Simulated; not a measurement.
# Monolayer T-PtSe2: surface electronic structure, part 4 of 4

Aim: the bands that angle-resolved photoemission would see on monolayer T-PtSe2, and the vacuum level. Spin–orbit coupling is left out of the bands unless a step names it.

What experiments report for this system:
- Work function, average local work function of 1T domains: 4.94 eV (STM I(z) spectroscopy; 1T domains in patterned 1H/1T monolayer on Pt(111); Local work function from STM I(z) spectra, averaged over 1T domains of a patterned 1H/1T film on Pt(111), not a free-standing monolayer.). “Intrinsically patterned two-dimensional materials for selective adsorption of molecules and nanoclusters”, 2020, arxiv:2004.02433.
- Band energy, valence band maximum of the first layer, energy below the Fermi level: 1.47 eV (scanning tunnelling spectroscopy; MBE-grown first layer on HOPG; 77 K; Relative to the Fermi level, which depends on substrate and doping; not an intrinsic band energy). “Precise Layer-Dependent Electronic Structure of MBE-Grown PtSe2”, 2021, arxiv:2105.03334.
- Band energy, conduction band minimum above the Fermi level, 1 ML: 0.24 eV (scanning tunnelling spectroscopy; MBE-grown monolayer islands on bilayer graphene; relative to Fermi level, set by substrate work function and charge transfer from graphene; average over islands). “Atomic-layer controlled THz Spintronic emission from Epitaxially grown Two dimensional PtSe2/ferromagnet heterostructures”, 2023, arxiv:2305.06895.

DFT, PBEsol, plane-wave PAW, default files, scalar-relativistic.

So far, gap on the k-mesh (eV): step 2 (relaxation) 1.68; step 3 (layer-resolved bands, DOS and potential) 1.40; step 4 (field of 0.05 V/Å) 1.40; step 5 (field of 0.1 V/Å) 1.40; step 6 (field of 0.2 V/Å) 1.40.

## (7) Field of 0.3 V/Å

A field of 0.3 V/Å is put across the sheet, as a gate would, with the atoms held; the dipole correction keeps the images out.

input.yaml reads:

```yaml
crystal:
  lattice:
    - [3.7240000002, 0.0, 0.0]
    - [-1.8620000001, 3.2250786038, 0.0]
    - [0.0, 0.0, 17.531]
  atoms:
    - { symbol: Se, position: [0.3333333333, 0.6666666667, 0.5728583411] }
    - { symbol: Pt, position: [0.0, 0.0, 0.5] }
    - { symbol: Se, position: [0.6666666667, 0.3333333333, 0.4271416589] }
kpoints:
  mp_grid: { grid: [12, 12, 1] }
  band_path:
    path:
      - [0.3333333333333, 0.3333333333333, 0.0]
      - [0.0, 0.0, 0.0]
      - [0.5, 0.0, 0.0]
      - [0.3333333333333, 0.3333333333333, 0.0]
    npoints: 16
scf:
  occupations: { method: fermi_dirac, width: 0.02 }
  n_extra_bands: 8
hamiltonian:
  xc: pbesol
  pseudopotentials: { kind: paw }
output:
  forces: true
  write_potential: true
  volumetric_format: []
  fatbands: true
efield:
  axis: 3
  dipole_correction: true
  amplitude: 0.3
```

Launch:

```
$ dft run input.yaml --threads 4 --pin off --max-ram 11264MiB --backend cpu --events-out ev --progress --plain --runs-dir out
```

Numbers of over 12 decimals in the logs are rounded to 6 here.

Log:

```text
[...]
Crystal: 3 atoms, lattice volume = 210.551 Å³
Basis set: ecut = 420 eV, 4127 PW (Γ), exchange–correlation on 50×50×240 points (8 copies of the dense FFT grid, shifted against one another)
Bands: 33, of which v1, the nominal top of the filled ones, is band 25 counted from 1 (24 counted from 0)
Symmetry: 6 space group operations
k-points: 19 of 144 (time reversal used)
[...]
SCF iter   1: F=—  HF=-23234.240908 eV  |F-HF|=—  |Δ(HF+E_count)|=         —  Δρ=4.60e-2  dr2=4.57e0  ethr=3.10e-3  p=0.095 e·Å  D=8.12e-2 V/Å  ΔV_dip=-1.42 eV  dr2_dipole=1.25e-5  V_vac-E_F(+/−)=6.39/3.25 eV  ⟨swp⟩=7.6  Hψ=2951  notcnv=0
[...]
SCF iter   9: F=-23233.352700 eV  HF=-23233.352700 eV  |F-HF|=3.29e-8  |Δ(HF+E_count)|=   1.31e-6  Δρ=6.08e-6  dr2=6.50e-8  ethr=2.00e-10  p=0.096 e·Å  D=8.26e-2 V/Å  ΔV_dip=-1.45 eV  dr2_dipole=9.58e-10  V_vac-E_F(+/−)=6.51/3.40 eV  ⟨swp⟩=17.7  Hψ=5385  notcnv=0
SCF 1 converged in 9 iterations: F = -23233.352700 eV  dr2 = 6.50e-8
[...]
SCF converged after 9 iterations
Free energy (F): -23233.352700 eV
[...]
Internal energy: -23233.352700 eV  (E = F + TS)
E sigma→0 (E₀):  -23233.352700 eV
Fermi energy:    0.107950 eV
Dipole field:    D = 0.082603 V/Å  (p = 0.096115 e·Å, saw-weighted, corrected)
Work function:   not extracted (applied field tilts the vacuum); planar V_es + V_field profile in the machine report
[...]
--- Forces (eV/Å), atoms counted from 1 ---
  atom   1  Se     0.00000000     0.00000000     0.06232137
  atom   2  Pt    -0.00000000     0.00000000    -0.00954602
  atom   3  Se    -0.00000000    -0.00000000    -0.05275993
  max |Σ_I F_I| component: 1.54e-5 eV/Å
--- Band table (eV; the first three rows and the last of 19) ---
  k-point 0: bands = [... 21 lower, -1.7827, -1.1782, -0.6488, -0.6488, 2.4673, 2.4673, 3.7633, 4.5655, ... 4 higher]
  k-point 1: bands = [... 21 lower, -2.0624, -1.0415, -0.6689, -0.6469, 1.9422, 2.3454, 3.9443, 4.8193, ... 4 higher]
  k-point 2: bands = [... 21 lower, -2.5600, -0.8196, -0.7272, -0.7201, 1.0780, 2.1301, 4.3299, 5.4149, ... 4 higher]
  k-point 18: bands = [... 21 lower, -3.2148, -2.8569, -1.6108, -1.5873, 1.2404, 1.2544, 5.6519, 7.5370, ... 4 higher]
```

Run time: 20 s. Hardware: 4 threads of Intel Xeon at 2.50GHz (Skylake/Cascade Lake), shared host; peak memory 0.57 GiB; 72 s of CPU time.

This step gave:

| Property | Result |
| --- | --- |
| free energy | -23233.3527 eV |
| Fermi energy | 0.1080 eV |
| gap on the k-mesh | 1.401 eV |
| least direct gap on the path | 1.476 eV |
| valence top on path | 0.0206 eV |
| dipole of the cell along the normal | 0.096 e*A |

Electronic bands along the path, in eV, zero at the valence-band maximum; v1 is the highest filled band, c1 the lowest empty one:

```csv
point,v4,v3,v2,v1,c1,c2
K,-2.62,-2.26,-1.01,-0.99,1.84,1.85
halfway,-2.31,-0.89,-0.73,0.00,1.81,1.86
Γ,-1.18,-0.58,-0.05,-0.05,3.07,3.07
halfway,-2.25,-0.61,-0.43,-0.16,1.40,2.64
M,-2.35,-2.00,-1.97,-1.38,2.46,2.82
halfway,-2.45,-2.34,-1.22,-1.00,2.01,2.29
K,-2.62,-2.26,-1.01,-0.99,1.84,1.85
```

The electronic bands as a text plot (rows in eV):

```
    2.9 |                  +++++++++++           +++++
    2.6 |                 +  +     +  +++++++++++     ++
    2.3 |    ++++      +++ ++       +            ++++++++++++
    2.0 | +++    +++  +   +          +        +++         ++ ++++
    1.7 |+++++   +++++++++            ++     +              +++++
    1.4 |     +++                       +++++
    1.1 |
    0.8 |
    0.6 |
    0.3 |
    0.0 |        ***************************
   -0.3 |     ***      *******      **********
   -0.6 |  ***      ***       ******      *** ***
   -0.9 |**        ***                      ***  *        *******
   -1.2 | ***    ***          ******         * ** *** **********
   -1.5 |    ******        ***      *         *  *   ***
   -1.8 |     ***         *          ***       ** ***
   -2.1 | ****         ***              ****     *****
   -2.4 |* ************                     *****  **************
   -2.7 |**                                      **    *      ***
   -3.0 |                  **************    ****       **
   -3.3 |                **          *** ****             *
   -3.6 |********   *****               *        **      ********
   -3.9 |     ********                   ********  ******
         K                      Γ                    M          K
```

Side by side:

```csv
quantity,this run,base run,difference
gap on the path (eV),1.3668,1.363,0.00380
gap on the k-mesh (eV),1.4014,1.4024,-0.00101
```

The value for the gap on the k-mesh stays at 1.40 eV, as in step 4 (changed since: field along the normal (V/Å) 0.3).

## (8) Field of 0.4 V/Å

A field of 0.4 V/Å is put across the sheet, as a gate would, with the atoms held; the dipole correction keeps the images out.

Changes to input.yaml since step 7:

```diff
@@ -32,2 +32,2 @@
   dipole_correction: true
-  amplitude: 0.3
+  amplitude: 0.4
```

Log:

```text
[...]
Crystal: 3 atoms, lattice volume = 210.551 Å³
Basis set: ecut = 420 eV, 4127 PW (Γ), exchange–correlation on 50×50×240 points (8 copies of the dense FFT grid, shifted against one another)
Bands: 33, of which v1, the nominal top of the filled ones, is band 25 counted from 1 (24 counted from 0)
Symmetry: 6 space group operations
k-points: 19 of 144 (time reversal used)
[...]
SCF iter   1: F=—  HF=-23234.247635 eV  |F-HF|=—  |Δ(HF+E_count)|=         —  Δρ=4.59e-2  dr2=4.55e0  ethr=3.10e-3  p=0.138 e·Å  D=1.18e-1 V/Å  ΔV_dip=-2.08 eV  dr2_dipole=1.91e-4  V_vac-E_F(+/−)=6.89/2.87 eV  ⟨swp⟩=7.6  Hψ=2948  notcnv=0
[...]
SCF iter   9: F=-23233.363914 eV  HF=-23233.363914 eV  |F-HF|=7.99e-8  |Δ(HF+E_count)|=   7.57e-7  Δρ=4.48e-6  dr2=9.43e-8  ethr=2.00e-10  p=0.128 e·Å  D=1.10e-1 V/Å  ΔV_dip=-1.93 eV  dr2_dipole=2.16e-8  V_vac-E_F(+/−)=7.01/2.86 eV  ⟨swp⟩=18.2  Hψ=5348  notcnv=0
SCF 1 converged in 9 iterations: F = -23233.363914 eV  dr2 = 9.43e-8
[...]
SCF converged after 9 iterations
Free energy (F): -23233.363914 eV
[...]
Internal energy: -23233.363914 eV  (E = F + TS)
E sigma→0 (E₀):  -23233.363914 eV
Fermi energy:    0.104182 eV
Dipole field:    D = 0.110349 V/Å  (p = 0.128399 e·Å, saw-weighted, corrected)
Work function:   not extracted (applied field tilts the vacuum); planar V_es + V_field profile in the machine report
[...]
--- Forces (eV/Å), atoms counted from 1 ---
  atom   1  Se     0.00000000     0.00000000     0.06631966
  atom   2  Pt    -0.00000000     0.00000000    -0.01280984
  atom   3  Se    -0.00000000    -0.00000000    -0.05358322
  max |Σ_I F_I| component: 7.34e-5 eV/Å
--- Band table (eV; the first three rows and the last of 19) ---
  k-point 0: bands = [... 21 lower, -1.7879, -1.1813, -0.6526, -0.6526, 2.4636, 2.4636, 3.5586, 4.4669, ... 4 higher]
  k-point 1: bands = [... 21 lower, -2.0666, -1.0466, -0.6717, -0.6507, 1.9384, 2.3417, 3.7097, 4.7287, ... 4 higher]
  k-point 2: bands = [... 21 lower, -2.5639, -0.8300, -0.7310, -0.7180, 1.0740, 2.1263, 4.0621, 5.3342, ... 4 higher]
  k-point 18: bands = [... 21 lower, -3.2186, -2.8605, -1.6185, -1.5872, 1.2343, 1.2528, 5.6443, 7.4671, ... 4 higher]
```

Run time: 20 s. Hardware: 4 threads; peak memory 0.57 GiB; 72 s of CPU time.

This step gave:

```
free energy                         : -23233.3639 eV
Fermi energy                        : 0.1042 eV
gap on the path                     : 1.366 eV
least direct gap on the path        : 1.474 eV
valence top on path                 : 0.0209 eV
dipole of the cell along the normal : 0.128 e*A
```

Electronic bands along the path, in eV, zero at the valence-band maximum; v1 is the highest filled band, c1 the lowest empty one:

```csv
point,v4,v3,v2,v1,c1,c2
K,-2.62,-2.26,-1.02,-0.98,1.84,1.85
halfway,-2.31,-0.89,-0.73,0.00,1.81,1.86
Γ,-1.19,-0.58,-0.05,-0.05,3.06,3.06
halfway,-2.25,-0.61,-0.43,-0.16,1.40,2.64
M,-2.35,-2.00,-1.97,-1.38,2.46,2.82
halfway,-2.45,-2.34,-1.22,-1.00,2.01,2.29
K,-2.62,-2.26,-1.02,-0.98,1.84,1.85
```

The electronic bands as a text plot (rows in eV):

```
    2.9 |                  +++++++++++           +++++
    2.6 |                 +  +     +  +++++++++++     ++
    2.3 |    ++++      +++ ++       +            ++++++++++++
    2.0 | +++    +++  +   +          +        +++         ++ ++++
    1.7 |+++++   +++++++++            ++     +              +++++
    1.4 |     +++                       +++++
    1.1 |
    0.8 |
    0.6 |
    0.3 |
    0.0 |        ***************************
   -0.3 |     ***      *******      **********
   -0.6 |  ***      ***       ******      *** ***
   -0.9 |**        ***                      ***  *        *******
   -1.2 | ***    ***          ******         * ** *** **********
   -1.5 |    ******        ***      *         *  *   ***
   -1.8 |     ***         *          ***       ** ***
   -2.1 | ****         ***              ****     *****
   -2.4 |* ************                     *****  **************
   -2.7 |**                                      **    *      ***
   -3.0 |                  **************    ****       **
   -3.3 |                **          *** ****             *
   -3.6 |********   *****               *        **      ********
   -3.9 |     ********                   ********  ******
         K                      Γ                    M          K
```

Side by side:

```csv
quantity,this run,base run,difference
gap on the path (eV),1.3659,1.363,0.00290
gap on the k-mesh (eV),1.4006,1.4024,-0.00175
```

The value for the gap on the k-mesh stays at 1.40 eV, as in step 4 (changed since: field along the normal (V/Å) 0.4).

## (9) What came out

| Item | Value |
| --- | --- |
| ionisation potential | 5.73 eV |
| electron affinity (Kohn–Sham) | 4.36 eV |

**Reading.** The valence top of monolayer T-PtSe2 lies 5.73 eV below the vacuum and the lowest empty level 4.36 eV. The gap on the path is indirect, from a point between K and Γ to a point between Γ and M. At 21.2 eV the valence spectrum has its highest listed peaks within 10.8 eV at 0.3 eV (Se 4p), 1.2 eV (Pt 5d), 2.3 eV (Pt 5d), 3.6 eV (Pt 5d) and 4.9 eV (Pt 5d). At 1486.7 eV the valence spectrum has its highest listed peaks within 13 eV at 1.2 eV (Pt 5d), 2.3 eV (Pt 5d), 3.6 eV (Pt 5d), 4.9 eV (Pt 5d) and 12.5 eV (Se 4s). The shell named is the one with most of the intensity, cross sections included, not always the one with most states there. In the main run, from 1486.7 eV towards hard X-rays the Se 4s share grows by 10 points, as its cross section falls more slowly with photon energy than those of the shells it gains on. With a field of 0.4 V/Å along the normal, the gap on the path stays within 0.02 eV. No difference from the measured values is worked out, since they weren't matched one to one with these outputs. The in-plane lattice is the parent's, not this functional's own, and band edges are sensitive to such strain. Where the k-mesh misses a band edge that the path finds, ionisation potential and affinity are moved to the path's edges (step: bands). Spin–orbit coupling is left out, which matters for the heavy atoms here. The affinity uses the Kohn–Sham gap, which is too small, so the true affinity is lower and the true ionisation potential usually higher.

[Logs are printed without paths, hosts, clocks, repeated set-up lines and the standing remarks that a program may print on its own settings, such as how far it seeks lower states.]

[Hosts, paths, dates, database ids (printed as entryN), source tags and the programs' standing remarks are cut or masked in the printed files.]

[Maps of the electrostatic potential energy from the program leave out the sawtooth potential of an applied field or a dipole correction, so their vacuum need not be flat; work functions include it.]
